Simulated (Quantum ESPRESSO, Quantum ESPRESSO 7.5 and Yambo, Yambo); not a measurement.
**A GW chain in Yambo: MoS2 (2H monolayer)**

How does a plane-wave GW calculation on MoS2 (2H monolayer) run from the first input to the gap?

Main program and level: Quantum ESPRESSO 7.5 and Yambo 5.3.0; PBE and many-body steps on it, plane waves.

**The experiments to reproduce.**

- Gap 2.161 ± 0.003 eV: free-particle direct gap at K; magneto-absorption of Rydberg excitons; 4 K; monolayer (exfoliated monolayer encapsulated in hBN, sample 1) (“Revealing exciton masses and dielectric properties of monolayer semiconductors with high magnetic fields”, 2019, pmc:6744484).

- Gap 2.18 ± 0.005 eV: quasiparticle gap at K, A series, from Rydberg series fit; photocurrent spectroscopy with Keldysh exciton fit; 5 K; monolayer (hBN-encapsulated monolayer phototransistor) (“Excitons, trions and Rydberg states in monolayer MoS2 revealed by low temperature photocurrent spectroscopy”, 2020, arxiv:2004.02526).

- Gap 2.75 eV: quasiparticle (electronic) gap from STS, without graphene; scanning tunnelling spectroscopy; 77 K; monolayer (“Slow cooling and efficient extraction of C-exciton hot carriers in MoS2 monolayer”, 2017, pmc:5227064).

- Gap 1.84 eV: optical direct gap, main PL peak; micro-photoluminescence, 488 nm excitation; 300 K; monolayer (CVD-grown monolayer flake, before ferroelectric poling) (“Reconfigurable Local Photoluminescence of Atomically-Thin Semiconductors via Ferroelectric-Assisted Effects”, 2019, pmc:6915559).

- Gap 1.832 eV: direct optical gap from PL peak (exciton emission); photoluminescence; monolayer (as-grown CVD monolayer on SiO2/Si) on SiO2/Si (“Spectral functions of CVD grown MoS2 monolayers after chemical transfer onto Au surface”, 2020, arxiv:2008.02548).

This is a selection; 32 further reports are not listed.

### 1. The starting structure

The cell holds 3 atoms: 1 Mo and 2 S. Its edges and angles: a = 3.185 Å, b = 3.185 Å, c = 16.000 Å, α = 90.0°, β = 90.0°, γ = 120.0°. Vacuum lies along c.

The structure was relaxed with PBE. The runs that relaxed it are not among those shown.

### 2. Ground state

This step: Quantum ESPRESSO 7.5; DFT, PBE, plane waves, norm-conserving pseudopotentials.

The ground-state density comes first.

The input, pw.in:

```
&control
  calculation = 'scf'
  prefix = 'x'
  outdir = 'o'
  pseudo_dir = 'pseudo'
/
&system
  ibrav = 0
  nat = 3
  ntyp = 2
  ecutwfc = 72.0
  nbnd = 18
  force_symmorphic = .true.
/
&electrons
  conv_thr = 1e-10
  electron_maxstep = 80
  mixing_beta = 0.5
/
ATOMIC_SPECIES
  Mo 95.95 Mo.upf
  S 32.06 S.upf
CELL_PARAMETERS angstrom
  3.1851812601 -0.0000000000 0.0000000000
  -1.5925906300 2.7584478869 0.0000000000
  0.0000000000 0.0000000000 16.0000000000
ATOMIC_POSITIONS crystal
  Mo 0.3333333333 0.6666666667 0.5000000000
  S 0.6666666667 0.3333333333 0.5976880399
  S 0.6666666667 0.3333333333 0.4023119601
K_POINTS automatic
  12 12 1 0 0 0
```

Launch:

```sh
> OMP_NUM_THREADS=1 mpirun -n 4 pw.x -nk 4 -in pw.in > pw.out
```

Log:

```text
Program PWSCF v.7.5 starts

     This program is part of the open-source Quantum ESPRESSO suite
     for quantum simulation of materials; please cite
         "P. Giannozzi et al., J. Phys.:Condens. Matter 21 395502 (2009);
         "P. Giannozzi et al., J. Phys.:Condens. Matter 29 465901 (2017);
         "P. Giannozzi et al., J. Chem. Phys. 152 154105 (2020);
     in publications or presentations arising from this work. More details at
     Message from routine setup:
     using ibrav=0 with symmetry is DISCOURAGED, use correct ibrav instead

     G-vector sticks info

     bravais-lattice index     =            0
     lattice parameter (alat)  =       6.0191  a.u.
     unit-cell volume          =     948.6708 (a.u.)^3
     number of atoms/cell      =            3
     number of atomic types    =            2
     number of electrons       =        26.00
     number of Kohn-Sham states=           18
     kinetic-energy cutoff     =      72.0000  Ry
     charge density cutoff     =     288.0000  Ry
     scf convergence threshold =      1.0E-10
     mixing beta               =       0.5000
     number of iterations used =            8  plain     mixing
     Exchange-correlation= PBE
                           (   1   4   3   4   0   0   0)

     celldm(1)=   6.019120  celldm(2)=   0.000000  celldm(3)=   0.000000
     celldm(4)=   0.000000  celldm(5)=   0.000000  celldm(6)=   0.000000

     crystal axes: (cart. coord. in units of alat)
               a(1) = (   1.000000  -0.000000   0.000000 )
               a(2) = (  -0.500000   0.866025   0.000000 )
               a(3) = (   0.000000   0.000000   5.023262 )

     reciprocal axes: (cart. coord. in units 2 pi/alat)
               b(1) = (  1.000000  0.577350 -0.000000 )
               b(2) = (  0.000000  1.154701 -0.000000 )
               b(3) = ( -0.000000 -0.000000  0.199074 )
     Pseudo is Norm-conserving + core correction, Zval = 14.0
     Generated using ONCVPSP code by D. R. Hamann
     Using radial grid of 1640 points,  6 beta functions with:
     Pseudo is Norm-conserving + core correction, Zval =  6.0
     Generated using ONCVPSP code by D. R. Hamann
     Using radial grid of 1146 points,  6 beta functions with:
     Mo               14.00    95.95000     Mo( 1.00)
     S                 6.00    32.06000     S ( 1.00)

     12 Sym. Ops. (no inversion) found

   Cartesian axes

     site n.     atom                  positions (alat units)
         1        Mo     tau(   1) = (  -0.0000000   0.5773503   2.5116310  )
         2        S      tau(   2) = (   0.5000000   0.2886751   3.0023436  )
         3        S      tau(   3) = (   0.5000000   0.2886751   2.0209184  )

     number of k points=    19
                       cart. coord. in units 2pi/alat
        k(    1) = (   0.0000000   0.0000000   0.0000000), wk =   0.0138889
        k(    2) = (   0.0000000   0.0962250   0.0000000), wk =   0.0833333
        k(    3) = (   0.0000000   0.1924501   0.0000000), wk =   0.0833333
        k(    4) = (   0.0000000   0.2886751   0.0000000), wk =   0.0833333
        k(    5) = (   0.0000000   0.3849002   0.0000000), wk =   0.0833333
        k(    6) = (   0.0000000   0.4811252   0.0000000), wk =   0.0833333
        k(    7) = (   0.0000000  -0.5773503   0.0000000), wk =   0.0416667
        k(    8) = (   0.0833333   0.1443376   0.0000000), wk =   0.0833333
        k(    9) = (   0.0833333   0.2405626   0.0000000), wk =   0.1666667
        k(   10) = (   0.0833333   0.3367877   0.0000000), wk =   0.1666667
     [... 7 further rows ...]
        k(   18) = (   0.2500000   0.5292377   0.0000000), wk =   0.1666667
        k(   19) = (   0.3333333   0.5773503   0.0000000), wk =   0.0277778

     Dense  grid:    78259 G-vectors     FFT dimensions: (  36,  36, 180)

     Initial potential from superposition of free atoms

     starting charge      25.9985, renormalised to      26.0000
     Starting wfcs are   18 randomized atomic wfcs

     per-process dynamical memory:    68.7 Mb

     Self-consistent Calculation

     iteration #  1     ecut=    72.00 Ry     beta= 0.50

     total energy              =    -184.69532362 Ry
     estimated scf accuracy    <       0.45893731 Ry

     iteration #  2     ecut=    72.00 Ry     beta= 0.50

     total energy              =    -184.63331679 Ry
     estimated scf accuracy    <       1.83439071 Ry

     iteration #  3     ecut=    72.00 Ry     beta= 0.50

     total energy              =    -184.89605612 Ry
     estimated scf accuracy    <       0.02970279 Ry

     iteration #  4     ecut=    72.00 Ry     beta= 0.50

     total energy              =    -184.89933026 Ry
     estimated scf accuracy    <       0.00151683 Ry

     iteration #  5     ecut=    72.00 Ry     beta= 0.50

     total energy              =    -184.89966035 Ry
     estimated scf accuracy    <       0.00010849 Ry

     iteration #  6     ecut=    72.00 Ry     beta= 0.50

     total energy              =    -184.89967222 Ry
     estimated scf accuracy    <       0.00000450 Ry

     iteration #  7     ecut=    72.00 Ry     beta= 0.50

     total energy              =    -184.89967386 Ry
     estimated scf accuracy    <       0.00000309 Ry

     iteration #  8     ecut=    72.00 Ry     beta= 0.50

     total energy              =    -184.89967440 Ry
     estimated scf accuracy    <       0.00000019 Ry

     iteration #  9     ecut=    72.00 Ry     beta= 0.50

     total energy              =    -184.89967441 Ry
     estimated scf accuracy    <       0.00000007 Ry

     iteration # 10     ecut=    72.00 Ry     beta= 0.50

     total energy              =    -184.89967442 Ry
     estimated scf accuracy    <          5.3E-09 Ry

     iteration # 11     ecut=    72.00 Ry     beta= 0.50

     total energy              =    -184.89967442 Ry
     estimated scf accuracy    <          5.9E-10 Ry

     iteration # 12     ecut=    72.00 Ry     beta= 0.50

     End of self-consistent calculation

          k = 0.0000 0.0000 0.0000 (  9735 PWs)   bands (ev):

   -60.6249 -34.7609 -34.5546 -34.5546 -13.8097 -12.5096  -5.3276  -2.3417
    -2.3417  -1.4985  -1.2394  -1.2394   0.2653   3.0177   3.0177   3.2628
     3.2628   5.6114

          k = 0.0000 0.0962 0.0000 (  9746 PWs)   bands (ev):

   -60.6224 -34.7560 -34.5799 -34.5604 -13.7079 -12.4677  -5.2111  -2.5693
    -2.2352  -1.9914  -1.4018  -0.9033   0.2130   2.8848   2.9881   3.1480
     3.1959   5.7914

          k = 0.0000 0.1925 0.0000 (  9742 PWs)   bands (ev):

   -60.6157 -34.7425 -34.6483 -34.5760 -13.4186 -12.3487  -4.9178  -3.0919
    -2.6360  -1.9382  -1.7844  -0.8119  -0.0215   2.5605   2.8317   2.8806
     3.6046   6.2090

          k = 0.0000 0.2887 0.0000 (  9784 PWs)   bands (ev):

     [... further k-points ...]

     highest occupied, lowest unoccupied level (ev):     0.2653    1.9227

!    total energy              =    -184.89967442 Ry
     estimated scf accuracy    <          1.9E-11 Ry

     The total energy is the sum of the following terms:
     one-electron contribution =    -790.89426550 Ry
     hartree contribution      =     396.98528662 Ry
     xc contribution           =     -33.33664573 Ry
     ewald contribution        =     242.34595019 Ry

     convergence has been achieved in  12 iterations

     XML data file, charge density, pseudopotentials, collected wavefunctions

=------------------------------------------------------------------------------=
   JOB DONE.
=------------------------------------------------------------------------------=
```

Elapsed: 28 s, on 4 MPI ranks of Arm Neoverse V1, shared host; peak memory 0.44 GiB.

Numbers from this step:

```
total energy               : -2515.6882 eV
gap                        : 1.657 eV
k of the valence top       : 0, 0, 0
k of the conduction bottom : 0.3333, 0.3333, 0
least direct gap           : 1.676 eV
```

The gap is indirect, with the least direct gap 0.018 eV higher.

### 3. Bands along the symmetry lines

The cheap functional maps the bands first; the places of the edges decide which points the dearer methods must see.

The input, pw.in:

```
&control
  calculation = 'bands'
  prefix = 'x'
  outdir = 'o'
  pseudo_dir = 'pseudo'
/
&system
  ibrav = 0
  nat = 3
  ntyp = 2
  ecutwfc = 72.0
  nbnd = 19
  force_symmorphic = .true.
/
&electrons
  conv_thr = 1e-9
  electron_maxstep = 80
  diago_full_acc = .true.
  diago_thr_init = 5e-6
/
ATOMIC_SPECIES
  Mo 95.95 Mo.upf
  S 32.06 S.upf
CELL_PARAMETERS angstrom
  3.1851812601 -0.0000000000 0.0000000000
  -1.5925906300 2.7584478869 0.0000000000
  0.0000000000 0.0000000000 16.0000000000
ATOMIC_POSITIONS crystal
  Mo 0.3333333333 0.6666666667 0.5000000000
  S 0.6666666667 0.3333333333 0.5976880399
  S 0.6666666667 0.3333333333 0.4023119601
K_POINTS crystal
  25
  0.00000000 0.00000000 0.00000000 1
  0.06250000 0.00000000 0.00000000 1
  0.12500000 0.00000000 0.00000000 1
  0.18750000 0.00000000 0.00000000 1
  0.25000000 0.00000000 0.00000000 1
  0.31250000 0.00000000 0.00000000 1
  0.37500000 0.00000000 0.00000000 1
  0.43750000 0.00000000 0.00000000 1
  0.50000000 0.00000000 0.00000000 1
  0.47916667 0.04166667 0.00000000 1
  0.45833333 0.08333333 0.00000000 1
  0.43750000 0.12500000 0.00000000 1
  0.41666666 0.16666666 0.00000000 1
  0.39583333 0.20833333 0.00000000 1
  0.37500000 0.25000000 0.00000000 1
  0.35416666 0.29166666 0.00000000 1
  0.33333333 0.33333333 0.00000000 1
  0.29166666 0.29166666 0.00000000 1
  0.25000000 0.25000000 0.00000000 1
  0.20833333 0.20833333 0.00000000 1
  0.16666666 0.16666666 0.00000000 1
  0.12500000 0.12500000 0.00000000 1
  0.08333333 0.08333333 0.00000000 1
  0.04166667 0.04166667 0.00000000 1
  0.00000000 0.00000000 0.00000000 1
```

Log:

```text
[banner, memory and clock lines left out]
Program PWSCF v.7.5 starts

     Atomic positions and unit cell read from directory:
     o/x.save/

     Message from routine setup:
     using ibrav=0 with symmetry is DISCOURAGED, use correct ibrav instead

     G-vector sticks info

     bravais-lattice index     =            0
     lattice parameter (alat)  =       6.0191  a.u.
     unit-cell volume          =     948.6708 (a.u.)^3
     number of atoms/cell      =            3
     number of atomic types    =            2
     number of electrons       =        26.00
     number of Kohn-Sham states=           19
     kinetic-energy cutoff     =      72.0000  Ry
     charge density cutoff     =     288.0000  Ry
     Exchange-correlation= PBE
                           (   1   4   3   4   0   0   0)

     celldm(1)=   6.019120  celldm(2)=   0.000000  celldm(3)=   0.000000
     celldm(4)=   0.000000  celldm(5)=   0.000000  celldm(6)=   0.000000

     crystal axes: (cart. coord. in units of alat)
               a(1) = (   1.000000  -0.000000   0.000000 )
               a(2) = (  -0.500000   0.866025   0.000000 )
               a(3) = (   0.000000   0.000000   5.023262 )

     reciprocal axes: (cart. coord. in units 2 pi/alat)
               b(1) = (  1.000000  0.577350 -0.000000 )
               b(2) = (  0.000000  1.154701 -0.000000 )
               b(3) = ( -0.000000 -0.000000  0.199074 )
     Pseudo is Norm-conserving + core correction, Zval = 14.0
     Generated using ONCVPSP code by D. R. Hamann
     Using radial grid of 1640 points,  6 beta functions with:
     Pseudo is Norm-conserving + core correction, Zval =  6.0
     Generated using ONCVPSP code by D. R. Hamann
     Using radial grid of 1146 points,  6 beta functions with:
     Mo               14.00    95.95000     Mo( 1.00)
     S                 6.00    32.06000     S ( 1.00)

     12 Sym. Ops. (no inversion) found

   Cartesian axes

     site n.     atom                  positions (alat units)
         1        Mo     tau(   1) = (  -0.0000000   0.5773503   2.5116310  )
         2        S      tau(   2) = (   0.5000000   0.2886751   3.0023436  )
         3        S      tau(   3) = (   0.5000000   0.2886751   2.0209184  )

     number of k points=    25
                       cart. coord. in units 2pi/alat
        k(    1) = (   0.0000000   0.0000000   0.0000000), wk =   0.0800000
        k(    2) = (   0.0625000   0.0360844   0.0000000), wk =   0.0800000
        k(    3) = (   0.1250000   0.0721688   0.0000000), wk =   0.0800000
[...]
[... 13 further rows ...]
        k(   24) = (   0.0416667   0.0721688   0.0000000), wk =   0.0800000
        k(   25) = (   0.0000000   0.0000000   0.0000000), wk =   0.0800000

     Dense  grid:    78259 G-vectors     FFT dimensions: (  36,  36, 180)

     The potential is recalculated from file :
     o/x.save/charge-density

     Starting wfcs are   18 randomized atomic wfcs +    1 random wfcs

     Band Structure Calculation

     End of band structure calculation

          k = 0.0000 0.0000 0.0000 (  9735 PWs)   bands (ev):

   -60.6250 -34.7610 -34.5547 -34.5547 -13.8097 -12.5096  -5.3277  -2.3418
    -2.3418  -1.4985  -1.2395  -1.2395   0.2653   3.0177   3.0177   3.2627
     3.2627   5.6114   6.0381

          k = 0.0625 0.0361 0.0000 (  9744 PWs)   bands (ev):

   -60.6236 -34.7582 -34.5690 -34.5580 -13.7522 -12.4859  -5.2611  -2.4736
[...]
3.1963   5.7183   6.1137

          k = 0.1250 0.0722 0.0000 (  9746 PWs)   bands (ev):

[...]
3.3858   5.9766   6.3355

[...]
k = 0.0417 0.0722 0.0000 (  9735 PWs)   bands (ev):

[...]
3.1734   5.7506   6.1388

          k = 0.0000 0.0000 0.0000 (  9735 PWs)   bands (ev):

   -60.6250 -34.7610 -34.5547 -34.5547 -13.8097 -12.5096  -5.3277  -2.3418
    -2.3418  -1.4985  -1.2395  -1.2395   0.2653   3.0177   3.0177   3.2627
     3.2627   5.6114   6.0381

     XML data file, pseudopotentials, collected wavefunctions
```

Wall time 10 s (4 MPI ranks); peak memory 0.35 GiB.

Numbers from this step:

- gap: 1.657 eV
- k of the valence top: 0, 0, 0
- k of the conduction bottom: 0.3333, 0.3333, 0
- least direct gap: 1.676 eV

The gap is 1.657 eV, as in the run before at this level.

The electronic bands at the labelled points (eV, zero at the top of the highest filled band):

```
  point  band 10  band 11  band 12  band 13  band 14  band 15  band 16  band 17
      Γ    -1.76    -1.50    -1.50     0.00     2.75     2.75     3.00     3.00
halfway    -2.48    -1.79    -1.32    -0.72     2.17     2.35     2.89     3.76
      M    -3.16    -1.86    -0.98    -0.63     2.23     2.74     3.86     4.29
halfway    -3.12    -2.35    -1.88    -0.32     2.12     3.02     3.49     4.37
      K    -3.55    -2.86    -2.15    -0.02     1.66     3.06     3.53     4.84
halfway    -3.17    -1.97    -1.04    -0.78     1.93     2.47     2.66     4.15
      Γ    -1.76    -1.50    -1.50     0.00     2.75     2.75     3.00     3.00
```

(Part 1 of 3 ends here.)

[Paths, hosts, dates, memory and timing lines, banners, echoed tables and standing remarks are left out of the program output.]

[Logs are printed without paths, hosts, clocks, repeated set-up lines and the standing remarks that a program may print on its own settings, such as how far it seeks lower states.]

[Runs of the session that timed out or met a known fault of the program may be left out.]

[Hosts, paths, dates, database ids (printed as entryN), source tags and the programs' standing remarks are cut or masked in the printed files.]
